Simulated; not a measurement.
# GdHO2: parallel and opposed starts

Does GdHO2 prefer parallel or opposed moments?

Main program and level: unnamed code; PBEsol with U = 6 eV on Gd f; plane-wave spin-polarised DFT, collinear, default PAW files, self-consistent single point.

**1. Set-up**

The structure is monoclinic, space group P2_1/m (No. 11). Conventional cell: a = 4.345 Å, b = 3.709 Å, c = 6.082 Å, α = 90.00°, β = 108.77°, γ = 90.00°. Nearest to Gd lie 7 O at 2.30 to 2.49 Å and 2 H at 2.92 Å. Nearest to H lie 5 O at 0.97 to 2.86 Å and 2 H at 2.11 Å and 2 Gd at 2.92 Å. O has 4 Gd at 2.30 to 2.34 Å nearest. Nearest to O lie 3 H at 0.97 to 2.47 Å and 3 Gd at 2.40 to 2.49 Å. Farther neighbours and most contacts between anions are not listed.

**2. Run 1 (ferro ++)**

A self-consistent run from these starting moments shows which magnetic state they lead to.

All moments start parallel, the simplest order.

input.yaml

```yaml
crystal:
  lattice:
    - [4.3449790611, 0.0, 0.0]
    - [0.0, 3.70898442, 0.0]
    - [-1.9565960527, 0.0, 5.7584304452]
  atoms:
    - { symbol: Gd, position: [0.3331462, 0.75, 0.19042036], spin: 7.0 }
    - { symbol: Gd, position: [0.6668538, 0.25, 0.80957964], spin: 7.0 }
    - { symbol: H, position: [0.98233113, 0.75, 0.57812956] }
    - { symbol: H, position: [0.01766887, 0.25, 0.42187044] }
    - { symbol: O, position: [0.76483481, 0.75, 0.04810269] }
    - { symbol: O, position: [0.23516519, 0.25, 0.95189731] }
    - { symbol: O, position: [0.75373005, 0.75, 0.56161168] }
    - { symbol: O, position: [0.24626995, 0.25, 0.43838832] }
magnetization:
  spin_polarized: true
kpoints:
  mp_grid: { grid: [8, 8, 6] }
hamiltonian:
  xc: pbesol
  hubbard:
    sites: [{ species: Gd, l: f, u_eff: 6.0 }]
    projectors: ortho-atomic
scf:
  occupations: { method: fermi_dirac, width: 0.1 }
  lower_state_search: "off"
checkpoint:
  write: ground.run
  compress: false
  write_wavefunctions: false
  write_every: 100000
```

The run is started by

```
dft run input.yaml --threads 4 --pin off --max-ram 8192MiB --backend cpu --events-out ev --progress --plain --runs-dir out
```

Numbers of over 12 decimals in the logs are rounded to 6 here.

What it wrote:

```text
Engine: dft, aarch64-unknown-linux-gnu
Pseudopotentials: kind: paw
Pseudopotential: Gd, paw, valence charge 18, recommended cutoff 420 eV (normal), Gd.paw
Pseudopotential: H, paw, valence charge 1, recommended cutoff 420 eV (normal), H.paw
Pseudopotential: O, paw, valence charge 6, recommended cutoff 420 eV (normal), O.paw
Functional definition: PBEsol
  exchange = pbesol_x
  correlation = pbesol_c
Crystal: 8 atoms, lattice volume = 92.800 Å³
Basis set: ecut = 420 eV, 1807 PW (Γ)
Bands: 46, of which v1, the nominal top of the filled ones, is band 31 counted from 1 (30 counted from 0)
Symmetry: 4 space group operations
Space group: P21/m (ITA 11), of the structure as read, at distance tolerance 4.5e-5 Å
Magnetic group: BNS 11.50 (UNI 57), of the structure as read, at distance tolerance 4.5e-5 Å
k-points: 130 of 384
Non-local potential: Gd, projectors of the file, l = 0: 3, l = 1: 2, l = 2: 2, l = 3: 3
Non-local potential: H, projectors of the file, l = 0: 2, l = 1: 1
Non-local potential: O, projectors of the file, l = 0: 2, l = 1: 2, l = 2: 1
PAW form: soft (Blöchl's): semilocal exchange-correlation on the pseudo side does not see the compensation charge
PAW frozen core: Gd, regenerated for the run's functional, and the local potential with it (the file was generated under x = pbe(κ = 0.804, μ = 0.219515), c = pbe(β = 0.066725))
PAW frozen core: O, regenerated for the run's functional, and the local potential with it (the file was generated under x = pbe(κ = 0.804, μ = 0.219515), c = pbe(β = 0.066725))
PAW one-centre angular grid: Gd, 590 points (default); XC on 64 Gauss nodes
PAW one-centre angular grid: H, 110 points (default); XC on 64 Gauss nodes
PAW one-centre angular grid: O, 110 points (default); XC on 64 Gauss nodes
Initial density: superposition of atomic densities (chi_scale 0.1, normalization cell, long waves kept (reshape's long-wave potential 0.08 eV rms))
Starting moments: Σ|m| = 14 μB on 2 of 8 sites
Initial wavefunctions: pseudopotential atomic-orbital guess
Functional: x = pbesol(κ = 0.804, μ = 0.123457), c = pbesol(β = 0.046)
SCF iter   1: F=—  HF=-20736.758403 eV  |F-HF|=—  |Δ(HF+E_count)|=         —  Δρ=2.30e-1 (↑2.30e-1 ↓2.23e-1)  dr2=9.67e0  dr2_m=4.23e1  M=13.999 μB ∫|m|=14.498 μB  β_m=1.00  ethr=3.10e-3  ⟨swp⟩=5.3  Hψ=40324  notcnv=0
preconditioner: auto → Resta (q_TF=auto, 2.551 Å⁻¹)  ε∞=5.8  [insulator: Δε(μ)=1.025 eV  Ē_g=13.383 eV  σ=0.100 eV  W_gap=0.96  n_scr=26 (ndim 8)  ℏωp=29.4 eV  f_vac=0.000  D(μ)=0.08/eV (n_scr^D=0)  ε∞_Penn≈5.8]
spin=Collinear: Resta preconditioning applied to the charge; magnetization (m = ρ↑ − ρ↓) channel mixes plain (no charge-response kernel on spin).
SCF iter   2: F=—  HF=-20729.049129 eV  |F-HF|=—  |Δ(HF+E_count)|=    7.71e0  Δρ=3.55e-2 (↑3.55e-2 ↓3.32e-2)  dr2=4.16e0  dr2_m=4.86e-1  M=14.000 μB ∫|m|=14.288 μB  β_m=1.00  ethr=3.10e-3  ⟨swp⟩=2.9  Hψ=26510  notcnv=0  defer=642
SCF iter   3: F=—  HF=-20734.353490 eV  |F-HF|=—  |Δ(HF+E_count)|=    5.30e0  Δρ=1.47e-2 (↑1.47e-2 ↓1.16e-2)  dr2=1.36e0  dr2_m=1.04e-2  M=14.000 μB ∫|m|=14.226 μB  β_m=1.00  ethr=3.10e-3  ⟨swp⟩=3.6  Hψ=26958  notcnv=0  defer=720
SCF iter   4: F=—  HF=-20737.799860 eV  |F-HF|=—  |Δ(HF+E_count)|=    3.45e0  Δρ=8.33e-3 (↑8.33e-3 ↓6.17e-3)  dr2=1.12e-1  dr2_m=3.69e-3  M=14.000 μB ∫|m|=14.230 μB  β_m=1.00  ethr=2.19e-3  ⟨swp⟩=3.5  Hψ=27422  notcnv=0  defer=706
SCF iter   5: F=—  HF=-20739.448349 eV  |F-HF|=—  |Δ(HF+E_count)|=    1.65e0  Δρ=4.72e-3 (↑4.72e-3 ↓3.79e-3)  dr2=4.41e-2  dr2_m=1.14e-3  M=14.000 μB ∫|m|=14.233 μB  β_m=0.30  ethr=1.81e-4  ⟨swp⟩=2.6  Hψ=21948  notcnv=0  defer=940
SCF iter   6: F=—  HF=-20740.251070 eV  |F-HF|=—  |Δ(HF+E_count)|=   8.03e-1  Δρ=1.62e-3 (↑1.57e-3 ↓1.62e-3)  dr2=4.08e-3  dr2_m=1.28e-3  M=14.000 μB ∫|m|=14.229 μB  β_m=1.00  ethr=7.11e-5  ⟨swp⟩=2.4  Hψ=22430  notcnv=0  defer=940
SCF iter   7: F=—  HF=-20740.648932 eV  |F-HF|=—  |Δ(HF+E_count)|=   3.98e-1  Δρ=9.98e-4 (↑6.81e-4 ↓9.98e-4)  dr2=1.38e-3  dr2_m=1.47e-4  M=14.000 μB ∫|m|=14.230 μB  β_m=0.30  ethr=6.58e-6  ⟨swp⟩=2.0  Hψ=21238  notcnv=0  defer=940
SCF iter   8: F=—  HF=-20740.838912 eV  |F-HF|=—  |Δ(HF+E_count)|=   1.90e-1  Δρ=8.86e-4 (↑4.04e-4 ↓8.86e-4)  dr2=3.33e-4  dr2_m=2.99e-4  M=14.000 μB ∫|m|=14.228 μB  β_m=0.30  ethr=2.23e-6  ⟨swp⟩=2.0  Hψ=21460  notcnv=0  defer=937
Mixer restart at iter 8: flushing history
spin-set hold released at iteration 8 (site moments contracting): the magnetisation degrees of freedom join the quasi-Newton model from the next iteration; the mixer history was flushed
SCF iter   9: F=—  HF=-20740.932647 eV  |F-HF|=—  |Δ(HF+E_count)|=   9.37e-2  Δρ=8.77e-4 (↑4.60e-4 ↓8.77e-4)  dr2=2.23e-4  dr2_m=3.51e-4  M=14.000 μB ∫|m|=14.227 μB  β_m=0.65  ethr=5.37e-7  ⟨swp⟩=2.0  Hψ=21266  notcnv=0  defer=937
SCF iter  10: F=—  HF=-20741.026436 eV  |F-HF|=—  |Δ(HF+E_count)|=   9.38e-2  Δρ=5.16e-4 (↑5.16e-4 ↓2.62e-4)  dr2=7.64e-5  dr2_m=1.24e-4  M=14.000 μB ∫|m|=14.225 μB  β_m=0.73  ethr=3.60e-7  ⟨swp⟩=3.1  Hψ=26061  notcnv=0  defer=935
SCF iter  11: F=—  HF=-20741.026462 eV  |F-HF|=—  |Δ(HF+E_count)|=   2.58e-5  Δρ=1.29e-4 (↑9.91e-5 ↓1.29e-4)  dr2=1.52e-5  dr2_m=7.39e-6  M=14.000 μB ∫|m|=14.226 μB  β_m=0.77  ethr=1.23e-7  ⟨swp⟩=2.0  Hψ=20031  notcnv=0  defer=930
SCF iter  12: F=—  HF=-20741.026467 eV  |F-HF|=—  |Δ(HF+E_count)|=   4.58e-6  Δρ=9.14e-5 (↑9.14e-5 ↓5.52e-5)  dr2=1.35e-5  dr2_m=1.73e-6  M=14.000 μB ∫|m|=14.226 μB  β_m=0.71  ethr=2.45e-8  ⟨swp⟩=2.1  Hψ=19359  notcnv=0  defer=928
SCF iter  13: F=—  HF=-20741.026465 eV  |F-HF|=—  |Δ(HF+E_count)|=   2.18e-6  Δρ=4.40e-5 (↑4.40e-5 ↓1.30e-5)  dr2=1.98e-6  dr2_m=4.88e-7  M=14.000 μB ∫|m|=14.226 μB  β_m=0.65  ethr=2.18e-8  ⟨swp⟩=2.1  Hψ=16255  notcnv=0  defer=928
SCF iter  14: F=—  HF=-20741.026464 eV  |F-HF|=—  |Δ(HF+E_count)|=   7.10e-7  Δρ=1.06e-5 (↑1.06e-5 ↓9.49e-6)  dr2=4.97e-7  dr2_m=2.07e-8  M=14.000 μB ∫|m|=14.227 μB  β_m=0.83  ethr=3.20e-9  ⟨swp⟩=2.4  Hψ=18129  notcnv=0  defer=928
SCF iter  15: F=-20741.026464 eV  HF=-20741.026464 eV  |F-HF|=3.91e-9  |Δ(HF+E_count)|=   1.48e-7  Δρ=3.03e-6 (↑3.03e-6 ↓2.82e-6)  dr2=3.35e-8  dr2_m=6.41e-10  M=14.000 μB ∫|m|=14.227 μB  ethr=1.61e-10  ⟨swp⟩=1.9  Hψ=34137  notcnv=0
SCF 1 converged in 15 iterations: F = -20741.026464 eV  dr2 = 3.35e-8
  greatest PAW one-centre occupation: 0.999 electrons in one spin orbital (limit 2), on the Gd atom at site 1 (counted from 0), in its partial waves of l = 0
SCF converged after 15 iterations
Magnetization: 14.0000 μB (38.0000 up, 24.0000 down)
Absolute magnetization: 14.2266 μB (∫|ρ↑−ρ↓|, with the PAW one-centre terms)
Spin contamination: 0.0148 ħ² per cell (⟨S²⟩ above its minimum at these occupations)
Per-site moments (μB) at R_I (Å): [(6.856166, 0.950714), (6.856166, 0.950714), (0.000217694, 0.398328), (0.000217694, 0.398328), (-0.036075, 0.950714), (-0.036075, 0.950714), (-0.0071748, 0.398328), (-0.0071748, 0.398328)]
Free energy (F): -20741.026464 eV
Harris-Foulkes:  -20741.026464 eV  (|F-HF|=3.91e-9)
Internal energy: -20741.026464 eV  (E = F + TS)
E sigma→0 (E₀):  -20741.026464 eV
Fermi energy:    11.009299 eV
--- Per-component energies (eV) ---
  E_band       = -94.750992
  E_kinetic    = 1539.983572
  E_local      = -5647.479078  (includes V_loc(G=0)·N_el)
  E_nonlocal   = 773.970935
  E_hartree    = 2270.208776
  E_xc         = -776.839196
  E_vxc        = -907.467827  (∫ρ·V_xc dr)
  E_hubbard    = 0.404132  (on-site DFT+U / exact-exchange correction)
  E_vhub       = -41.506367  (the Hubbard potential's part of the band-sum identity)
  E_paw        = -13301.781254  (= ΣΔE_a)
  E_vpaw       = -352.671784  (= ΣTr[D̂ρ^β])
  E_aug_tail   = 0.007347  (compensation charges beyond the density's cutoff)
  E_ewald      = -5600.965192
  E_core_change = 1.463493  (= ΣΔE_core)
  E_smearing   = -0.000000  (= −TS)
  E_closure    = -0.000000  (closes the sum)
  Σ components = -20741.026464   (vs F -20741.026464, Δ=0.00e0)
Occupation matrices written to <dir>
```

Run time: 22 s. Hardware: 4 threads of Arm Neoverse V2, shared host; peak memory 1.2 GiB.

Site moment by atom:

```tsv
atom	site moment (μB)
Gd1	6.86
Gd2	6.86
H3	0.00
H4	0.00
O5	-0.04
O6	-0.04
O7	-0.01
O8	-0.01
```

The run ends ferromagnetic, with moments up to 6.86 μB.

**3. Order 2, typed as antiferro +−**

Opposed moments come next; the k mesh has the same density, so that energies compare.

input.yaml: that of step 2 with these lines changed.

```diff
@@ -7,3 +7,3 @@
     - { symbol: Gd, position: [0.3331462, 0.75, 0.19042036], spin: 7.0 }
-    - { symbol: Gd, position: [0.6668538, 0.25, 0.80957964], spin: 7.0 }
+    - { symbol: Gd, position: [0.6668538, 0.25, 0.80957964], spin: -7.0 }
     - { symbol: H, position: [0.98233113, 0.75, 0.57812956] }
```

What it wrote:

```text
[...]
Crystal: 8 atoms, lattice volume = 92.800 Å³
Basis set: ecut = 420 eV, 1807 PW (Γ)
Bands: 46, of which v1, the nominal top of the filled ones, is band 31 counted from 1 (30 counted from 0)
Symmetry: 2 space group operations
[...]
k-points: 130 of 384 (time reversal used)
[...]
Starting moments: Σ|m| = 14 μB on 2 of 8 sites
Starting magnetic order: antiferromagnet; an inversion exchanges its spin sublattices: spin-degenerate at every k-point
[...]
SCF iter   1: F=—  HF=-20737.041899 eV  |F-HF|=—  |Δ(HF+E_count)|=         —  Δρ=2.26e-1 (↑2.26e-1 ↓2.26e-1)  dr2=9.58e0  dr2_m=4.24e1  M=-0.000 μB ∫|m|=14.384 μB  β_m=1.00  ethr=3.10e-3  ⟨swp⟩=5.3  Hψ=43723  notcnv=0  defer=64
[...]
SCF iter  10: F=—  HF=-20740.983787 eV  |F-HF|=—  |Δ(HF+E_count)|=   4.65e-2  Δρ=6.51e-4 (↑6.51e-4 ↓6.51e-4)  dr2=1.14e-5  dr2_m=3.57e-4  M=0.000 μB ∫|m|=14.167 μB  β_m=0.30  ethr=1.85e-7  ⟨swp⟩=2.2  Hψ=21228  notcnv=0  defer=1502
[...]
spin-set hold released at iteration 10 (settled: charge residual and site-moment steps within their bounds): the magnetisation degrees of freedom join the quasi-Newton model from the next iteration; the mixer history was flushed
SCF iter  11: F=—  HF=-20741.007008 eV  |F-HF|=—  |Δ(HF+E_count)|=   2.32e-2  Δρ=5.60e-4 (↑5.60e-4 ↓5.60e-4)  dr2=6.50e-6  dr2_m=2.65e-4  M=0.000 μB ∫|m|=14.166 μB  β_m=0.65  ethr=1.84e-8  ⟨swp⟩=3.0  Hψ=25670  notcnv=0  defer=1512
[...]
SCF iter  16: F=-20741.030406 eV  HF=-20741.030406 eV  |F-HF|=4.40e-9  |Δ(HF+E_count)|=   1.53e-7  Δρ=2.86e-6 (↑2.86e-6 ↓2.85e-6)  dr2=3.28e-8  dr2_m=1.40e-9  M=0.000 μB ∫|m|=14.166 μB  ethr=1.61e-10  ⟨swp⟩=2.0  Hψ=30824  notcnv=0
SCF 1 converged in 16 iterations: F = -20741.030406 eV  dr2 = 3.28e-8
[...]
SCF converged after 16 iterations
Magnetization: 0.0000 μB (31.0000 up, 31.0000 down)
Absolute magnetization: 14.1680 μB (∫|ρ↑−ρ↓|, with the PAW one-centre terms)
[...]
Per-site moments (μB) at R_I (Å): [(6.856583, 0.950714), (-6.856583, 0.950714), (-0.000195257, 0.398328), (0.00019526, 0.398328), (0.00159679, 0.950714), (-0.0015968, 0.950714), (0.0011057, 0.398328), (-0.00110572, 0.398328)]
Free energy (F): -20741.030406 eV
[...]
Internal energy: -20741.030406 eV  (E = F + TS)
E sigma→0 (E₀):  -20741.030406 eV
Fermi energy:    10.999362 eV
[...]
Occupation matrices written to <dir>
```

The job ended after 39 s (4 threads; peak memory 1.2 GiB).

Site moment by atom:

```tsv
atom	site moment (μB)
Gd1	6.86
Gd2	-6.86
H3	0.00
H4	0.00
O5	0.00
O6	0.00
O7	0.00
O8	0.00
```

The run ends antiferromagnetic, with moments up to 6.86 μB, 0.493 meV an atom below the first run in free energy.

**4. Run 3 (antiferro q=(1/2,1/2,0) +−+−)**

Wavevectors q are in fractions of the reciprocal vectors of the first cell as typed.

This order needs a doubled cell of 16 atoms.

input.yaml, the sections that differ from step 3:

```yaml
crystal:
  lattice:
    - [8.6899581222, 0.0, 0.0]
    - [4.3449790611, 3.70898442, 0.0]
    - [-1.9565960527, 0.0, 5.7584304452]
  atoms:
    - { symbol: Gd, position: [0.7915731, 0.75, 0.19042036], spin: 7.0 }
    - { symbol: Gd, position: [0.2915731, 0.75, 0.19042036], spin: -7.0 }
    - { symbol: Gd, position: [0.2084269, 0.25, 0.80957964], spin: 7.0 }
    - { symbol: Gd, position: [0.7084269, 0.25, 0.80957964], spin: -7.0 }
    - { symbol: H, position: [0.116165565, 0.75, 0.57812956] }
    - { symbol: H, position: [0.616165565, 0.75, 0.57812956] }
    - { symbol: H, position: [0.883834435, 0.25, 0.42187044] }
    - { symbol: H, position: [0.383834435, 0.25, 0.42187044] }
    - { symbol: O, position: [0.007417405, 0.75, 0.04810269] }
    - { symbol: O, position: [0.507417405, 0.75, 0.04810269] }
    - { symbol: O, position: [0.992582595, 0.25, 0.95189731] }
    - { symbol: O, position: [0.492582595, 0.25, 0.95189731] }
    - { symbol: O, position: [0.001865025, 0.75, 0.56161168] }
    - { symbol: O, position: [0.501865025, 0.75, 0.56161168] }
    - { symbol: O, position: [0.998134975, 0.25, 0.43838832] }
    - { symbol: O, position: [0.498134975, 0.25, 0.43838832] }
kpoints:
  mp_grid: { grid: [4, 8, 6] }
# magnetization, hamiltonian, scf, checkpoint: as in step 3
```

What it wrote:

```text
[...]
Crystal: 16 atoms, lattice volume = 185.600 Å³
Basis set: ecut = 420 eV, 3631 PW (Γ)
Bands: 92, of which v1, the nominal top of the filled ones, is band 62 counted from 1 (61 counted from 0)
Symmetry: 2 space group operations
[...]
k-points: 100 of 192
[...]
Starting moments: Σ|m| = 28 μB on 4 of 16 sites
[...]
Free energy (F): -41482.058989 eV
[...]
Internal energy: -41482.058989 eV  (E = F + TS)
E sigma→0 (E₀):  -41482.058989 eV
Fermi energy:    10.999733 eV
[...]
Occupation matrices written to <dir>
[key lines of the parts left out:]
SCF converged after 15 iterations
Magnetization: 0.0000 μB (62.0000 up, 62.0000 down)
```

Wall time 36 s (4 threads); peak memory 2.7 GiB; 2.4 min of CPU time.

Site moment by atom:

```tsv
atom	site moment (μB)
Gd1	6.86
Gd2	-6.86
Gd3	6.86
Gd4	-6.86
H5	0.00
H6	0.00
H7	0.00
H8	0.00
O9	0.00
O10	0.00
O11	0.00
O12	0.00
O13	0.00
O14	0.00
O15	0.00
O16	0.00
```

The run ends antiferromagnetic, with moments up to 6.86 μB, 0.379 meV an atom below the first run in free energy.

**5. Run 4 (antiferro q=(0,1/2,1/2) +−+−)**

The density is converged from the given moments; the state reached depends on that start.

This order needs a doubled cell of 16 atoms.

This run holds the same structure in another cell (a 8.690 → 4.345 Å, b 5.713 → 7.418 Å, c 6.082 → 7.124 Å, α 104.2 → 58.6°, β 108.8 → 105.9°, γ 40.5 → 90.0°).

input.yaml, the sections that differ from step 4:

```yaml
crystal:
  lattice:
    - [4.3449790611, 0.0, 0.0]
    - [0.0, 7.41796884, 0.0]
    - [-1.9565960527, 3.70898442, 5.7584304452]
  atoms:
    - { symbol: Gd, position: [0.3331462, 0.27978982, 0.19042036], spin: 7.0 }
    - { symbol: Gd, position: [0.3331462, 0.77978982, 0.19042036], spin: -7.0 }
    - { symbol: Gd, position: [0.6668538, 0.72021018, 0.80957964], spin: 7.0 }
    - { symbol: Gd, position: [0.6668538, 0.22021018, 0.80957964], spin: -7.0 }
    - { symbol: H, position: [0.98233113, 0.08593522, 0.57812956] }
    - { symbol: H, position: [0.98233113, 0.58593522, 0.57812956] }
    - { symbol: H, position: [0.01766887, 0.91406478, 0.42187044] }
    - { symbol: H, position: [0.01766887, 0.41406478, 0.42187044] }
    - { symbol: O, position: [0.76483481, 0.350948655, 0.04810269] }
    - { symbol: O, position: [0.76483481, 0.850948655, 0.04810269] }
    - { symbol: O, position: [0.23516519, 0.649051345, 0.95189731] }
    - { symbol: O, position: [0.23516519, 0.149051345, 0.95189731] }
    - { symbol: O, position: [0.75373005, 0.09419416, 0.56161168] }
    - { symbol: O, position: [0.75373005, 0.59419416, 0.56161168] }
    - { symbol: O, position: [0.24626995, 0.90580584, 0.43838832] }
    - { symbol: O, position: [0.24626995, 0.40580584, 0.43838832] }
kpoints:
  mp_grid: { grid: [7, 5, 5] }
# magnetization, hamiltonian, scf, checkpoint: as in step 4
```

What it wrote:

```text
[...]
Crystal: 16 atoms, lattice volume = 185.600 Å³
Basis set: ecut = 420 eV, 3615 PW (Γ)
Bands: 92, of which v1, the nominal top of the filled ones, is band 62 counted from 1 (61 counted from 0)
Symmetry: 2 space group operations
[...]
k-points: 88 of 175
[...]
Starting moments: Σ|m| = 28 μB on 4 of 16 sites
[...]
Free energy (F): -41482.058091 eV
[...]
Internal energy: -41482.058091 eV  (E = F + TS)
E sigma→0 (E₀):  -41482.058091 eV
Fermi energy:    11.002195 eV
[...]
Occupation matrices written to <dir>
[key lines of the parts left out:]
SCF converged after 16 iterations
Magnetization: 0.0000 μB (62.0000 up, 62.0000 down)
```

Run time: 33 s. Hardware: 4 threads; peak memory 2.5 GiB.

The run ends antiferromagnetic, with moments up to 6.86 μB, 0.323 meV an atom below the first run in free energy.

[end of part 1 of 2]

[Logs and program files are shortened in this print: banners, set-up blocks, solver, clock and traceback lines can be left out without a mark of their own.]

[Logs are printed without paths, hosts, clocks, repeated set-up lines and the standing remarks that a program may print on its own settings, such as how far it seeks lower states.]

[Hosts, paths, dates, database ids (printed as entryN), source tags and the programs' standing remarks are cut or masked in the printed files.]

[Where a cell is said to come from a database of computed structures, the database is the Materials Project.]
